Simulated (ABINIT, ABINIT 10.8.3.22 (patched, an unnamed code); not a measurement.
## RbCaH3 (Pm-3m): bands and cutoff in G0W0 with ABINIT

Wanted: a converged G0W0 gap of RbCaH3 (Pm-3m), or an estimate of the limit.

Method: LDA and many-body steps on it, plane waves, in ABINIT 10.8.3.22 (patched build).

This is a report of a sequence of runs, with most program output left out.

## (1) Starting point

The structure is cubic, space group Pm-3m (No. 221). Conventional cell: a = 4.547 Å, b = 4.547 Å, c = 4.547 Å, α = 90.00°, β = 90.00°, γ = 90.00°. Nearest to Rb lie 12 H at 3.22 Å. Nearest to Ca lie 6 H at 2.27 Å. Nearest to H lie 2 Ca at 2.27 Å and 8 H at 3.22 Å and 4 Rb at 3.22 Å. Farther neighbours are not listed.

The cell and positions come from the Crystallography Open Database and are kept as given unless a step says otherwise.

## (2) Empty states on the mesh, 2×2×2 mesh, 179 bands

This step: ABINIT 10.8.3.22 (patched build); DFT, LDA, plane waves, norm-conserving pseudopotentials.

The sums over transitions need many empty states on a uniform mesh; this step solves for them.

Contents of run.abi:

```
acell 3*1.0 Angstrom
rprim 
  4.547000000000 0.000000000000 0.000000000000
  0.000000000000 4.547000000000 0.000000000000
  0.000000000000 0.000000000000 4.547000000000
ntypat 3
znucl 37 20 1
natom 5
typat 1 2 3 3 3
xred 
  0.000000000000 0.000000000000 0.000000000000
  0.500000000000 0.500000000000 0.500000000000
  0.000000000000 0.500000000000 0.500000000000
  0.500000000000 0.000000000000 0.500000000000
  0.500000000000 0.500000000000 0.000000000000
pp_dirpath "pseudos"
pseudos "Rb.upf, Ca.upf, H.upf"
ecut 31
ngkpt 2 2 2
nshiftk 1
shiftk 0 0 0
kptopt 1
chksymbreak 0
iscf -2
irdden 1
istwfk *1
nband 179
nbdbuf 16
tolwfr 1e-09
nstep 60
prtvol 0
indata_prefix "in"
outdata_prefix "out"
tmpdata_prefix "tmp"
```

Command:

```console
> abinit run.abi > log
```

The job ended after 1.9 min (1 MPI rank of Arm Neoverse V2, shared host; peak memory 0.14 GiB).

Numbers from this step:

| Quantity | Value |
| --- | --- |
| gap | 2.932 eV |
| k of the valence top | 0.5, 0.5, 0 |
| k of the conduction bottom | 0.5, 0.5, 0 |
| least direct gap | 2.932 eV |
| k points computed | 4 |
| lowest point of the top converged band, above the valence top | 72.3230 eV |

On this mesh the gap is 2.932 eV.

The density comes from a self-consistent run that is not shown.

## (3) Screening, 2×2×2 mesh, 30 bands, screening to 62.6 eV

The RPA dielectric matrix is built and inverted for each q.

This step: RPA screening on LDA, plane waves, norm-conserving pseudopotentials.

run.abi: that of step 2 with these lines changed.

```diff
@@ -23,10 +23,11 @@
 chksymbreak 0
-iscf -2
-irdden 1
 istwfk *1
-nband 179
-nbdbuf 16
-tolwfr 1e-09
-nstep 60
-prtvol 0
+occopt 1
+irdwfk 1
+optdriver 3
+nband 30
+ecuteps 2.3
+inclvkb 2
+awtr 1
+symchi 1
 indata_prefix "in"
```

Command:

```console
> abinit run.abi > log
```

It took 4.4 s on 1 MPI rank; peak memory 0.16 GiB.

This step gave:

```
ε∞ with local fields, on this mesh, along the program's q direction : 3.787
the same without local fields                                       : 4.249
plasma frequency                                                    : 17.96 eV
plane waves in the screening matrix                                 : 93
```

Local fields lower ε∞ by 11 %. On a Γ-centred mesh this coarse the value itself is usually too large, while a short band sum pulls it down.

## (4) 30 bands, 62.6 eV

The self-energy is evaluated for the states that the input lists, and the levels follow from it, in one-shot runs by the linearised quasiparticle equation.

This step: G0W0 on LDA, plane waves, norm-conserving pseudopotentials.

run.abi: that of step 3 with these lines changed.

```diff
@@ -26,8 +26,17 @@
 irdwfk 1
-optdriver 3
+optdriver 4
 nband 30
+gwcalctyp 0
+ecutsigx 31
+symsigma 1
+nkptgw 2
+kptgw 
+  0.5000000000 0.5000000000 0.0000000000
+  0.0000000000 0.0000000000 0.0000000000
+bdgw 
+  10 14
+  10 14
 ecuteps 2.3
-inclvkb 2
-awtr 1
-symchi 1
+irdscr 1
+ppmodel 1
 indata_prefix "in"
```

Command:

```console
> abinit run.abi > log
```

Elapsed: 3.5 s, on 1 MPI rank; peak memory 0.19 GiB.

Numbers from this step:

```
G0W0 gap on the points computed              : 5.355 eV
starting gap on the mesh                     : 2.932 eV
k of the valence top                         : 0.5, 0.5, 0
k of the conduction bottom                   : 0.5, 0.5, 0
Z at the valence top                         : 0.784
Z at the conduction bottom                   : 0.83
least direct G0W0 gap on the computed points : 5.355 eV
```

The gap on the mesh goes from 2.93 eV to 5.35 eV, a correction of +2.42 eV.

## (5) Screening, 2×2×2 mesh, 73 bands, screening to 114.3 eV

This step: RPA screening on LDA, plane waves, norm-conserving pseudopotentials.

run.abi: that of step 4 with these lines changed.

```diff
@@ -26,17 +26,8 @@
 irdwfk 1
-optdriver 4
-nband 30
-gwcalctyp 0
-ecutsigx 31
-symsigma 1
-nkptgw 2
-kptgw 
-  0.5000000000 0.5000000000 0.0000000000
-  0.0000000000 0.0000000000 0.0000000000
-bdgw 
-  10 14
-  10 14
-ecuteps 2.3
-irdscr 1
-ppmodel 1
+optdriver 3
+nband 73
+ecuteps 4.2
+inclvkb 2
+awtr 1
+symchi 1
 indata_prefix "in"
```

Command:

```console
> abinit run.abi > log
```

Elapsed: 11 s, on 1 MPI rank; peak memory 0.24 GiB.

Numbers from this step:

```yaml
eps_infinity_with_local_fields_on_this_mesh_along_the_program_s_q_direction: 3.804
the_same_without_local_fields: 4.289
plasma_frequency: 17.96 eV
plane_waves_in_the_screening_matrix: 251
```

## (6) 73 bands, 114.3 eV

This step: G0W0 on LDA, plane waves, norm-conserving pseudopotentials.

run.abi: that of step 5 with these lines changed.

```diff
@@ -26,8 +26,17 @@
 irdwfk 1
-optdriver 3
+optdriver 4
 nband 73
+gwcalctyp 0
+ecutsigx 31
+symsigma 1
+nkptgw 2
+kptgw 
+  0.5000000000 0.5000000000 0.0000000000
+  0.0000000000 0.0000000000 0.0000000000
+bdgw 
+  10 14
+  10 14
 ecuteps 4.2
-inclvkb 2
-awtr 1
-symchi 1
+irdscr 1
+ppmodel 1
 indata_prefix "in"
```

Command:

```console
> abinit run.abi > log
```

Wall time 12 s (1 MPI rank); peak memory 0.25 GiB.

This step gave:

```
G0W0 gap on the points computed              : 5.383 eV
starting gap on the mesh                     : 2.932 eV
k of the valence top                         : 0.5, 0.5, 0
k of the conduction bottom                   : 0.5, 0.5, 0
Z at the valence top                         : 0.778
Z at the conduction bottom                   : 0.822
least direct G0W0 gap on the computed points : 5.383 eV
```

Against G0W0 in ABINIT (2×2×2 mesh, 30 bands, screening to 62.6 eV, Godby-Needs plasmon pole), the gap moves by +0.028 eV.

## (7) Screening, 2×2×2 mesh, 163 bands, screening to 176.9 eV

This step: RPA screening on LDA, plane waves, norm-conserving pseudopotentials.

run.abi: that of step 6 with these lines changed.

```diff
@@ -26,17 +26,8 @@
 irdwfk 1
-optdriver 4
-nband 73
-gwcalctyp 0
-ecutsigx 31
-symsigma 1
-nkptgw 2
-kptgw 
-  0.5000000000 0.5000000000 0.0000000000
-  0.0000000000 0.0000000000 0.0000000000
-bdgw 
-  10 14
-  10 14
-ecuteps 4.2
-irdscr 1
-ppmodel 1
+optdriver 3
+nband 163
+ecuteps 6.5
+inclvkb 2
+awtr 1
+symchi 1
 indata_prefix "in"
```

Command:

```console
> abinit run.abi > log
```

Run time: 35 s. Hardware: 1 MPI rank; peak memory 0.48 GiB.

Numbers from this step:

```
ε∞ with local fields, on this mesh, along the program's q direction : 3.809
the same without local fields                                       : 4.292
plasma frequency                                                    : 17.96 eV
plane waves in the screening matrix                                 : 485
```

## (8) 163 bands, 176.9 eV

This step: G0W0 on LDA, plane waves, norm-conserving pseudopotentials.

run.abi: that of step 7 with these lines changed.

```diff
@@ -26,8 +26,17 @@
 irdwfk 1
-optdriver 3
+optdriver 4
 nband 163
+gwcalctyp 0
+ecutsigx 31
+symsigma 1
+nkptgw 2
+kptgw 
+  0.5000000000 0.5000000000 0.0000000000
+  0.0000000000 0.0000000000 0.0000000000
+bdgw 
+  10 14
+  10 14
 ecuteps 6.5
-inclvkb 2
-awtr 1
-symchi 1
+irdscr 1
+ppmodel 1
 indata_prefix "in"
```

Command:

```console
> abinit run.abi > log
```

The job ended after 73 s (1 MPI rank; peak memory 0.53 GiB).

This step gave:

```
G0W0 gap on the points computed              : 5.451 eV
starting gap on the mesh                     : 2.932 eV
k of the valence top                         : 0.5, 0.5, 0
k of the conduction bottom                   : 0.5, 0.5, 0
least direct G0W0 gap on the computed points : 5.451 eV
```

Against G0W0 in ABINIT (2×2×2 mesh, 73 bands, screening to 114.3 eV, Godby-Needs plasmon pole), the gap moves by +0.068 eV.

## (9) Side by side

Times are wall times on 1 MPI rank of Arm Neoverse V2, shared host, good to a factor of about two. A run's time includes the screening step that it read.

| run | mesh | bands | screening cutoff (eV) | DFT gap (eV) | gap on the mesh (eV) | direct (eV) | ε∞ used | time |
| --- | --- | --- | --- | --- | --- | --- | --- | --- |
| 30 bands, 62.6 eV | 2×2×2 | 30 | 62.6 | 2.932 | 5.355 | 5.355 | 3.79 | 7.8 s |
| 73 bands, 114.3 eV | 2×2×2 | 73 | 114.3 | 2.932 | 5.383 | 5.383 | 3.80 | 23 s |
| 163 bands, 176.9 eV | 2×2×2 | 163 | 176.9 | 2.932 | 5.451 | 5.451 | 3.81 | 1.8 min |

## (10) Summary of results

| Quantity | Value |
| --- | --- |
| 30 bands, 62.6 eV | 5.355 eV |
| 73 bands, 114.3 eV | 5.383 eV |
| 163 bands, 176.9 eV | 5.451 eV |
| known limits | not at the basis limit; no spin-orbit coupling; coarse k mesh |

What this shows: From the first rung to the last the gap moves by +0.10 eV for 14 times the time. The steps are not yet shrinking, so no limit is drawn. In the G0W0 runs levels were corrected at 2 k points alone, so a gap called «on the mesh» is the least over those, and an edge elsewhere would be missed. The 2×2×2 mesh is coarse for this cell, which bears on the long-range parts of exchange and screening. This is the ideal cubic cell; many perovskites, halides above all, are cubic only on average, and local tilts or off-centring can widen the gap. The many-body steps are scalar-relativistic: spin-orbit coupling is not in them.

[Paths, hosts, dates, memory and timing lines, banners, echoed tables and standing remarks are left out of the program output.]

[Logs are printed without paths, hosts, clocks, repeated set-up lines and the standing remarks that a program may print on its own settings, such as how far it seeks lower states.]

[Runs of the session that timed out or met a known fault of the program may be left out.]

[Hosts, paths, dates, database ids (printed as entryN), source tags and the programs' standing remarks are cut or masked in the printed files.]

[G0W0 gaps are taken among the corrected bands and points alone; a level outside them can change the order at an edge.]

[Where the unnamed code stands beside ABINIT at settings called matched, ABINIT's density can come from a denser mesh and the files from another edition; pairs whose starting gaps differed by over 0.03 eV were left out, so agreement reads better than it is.]
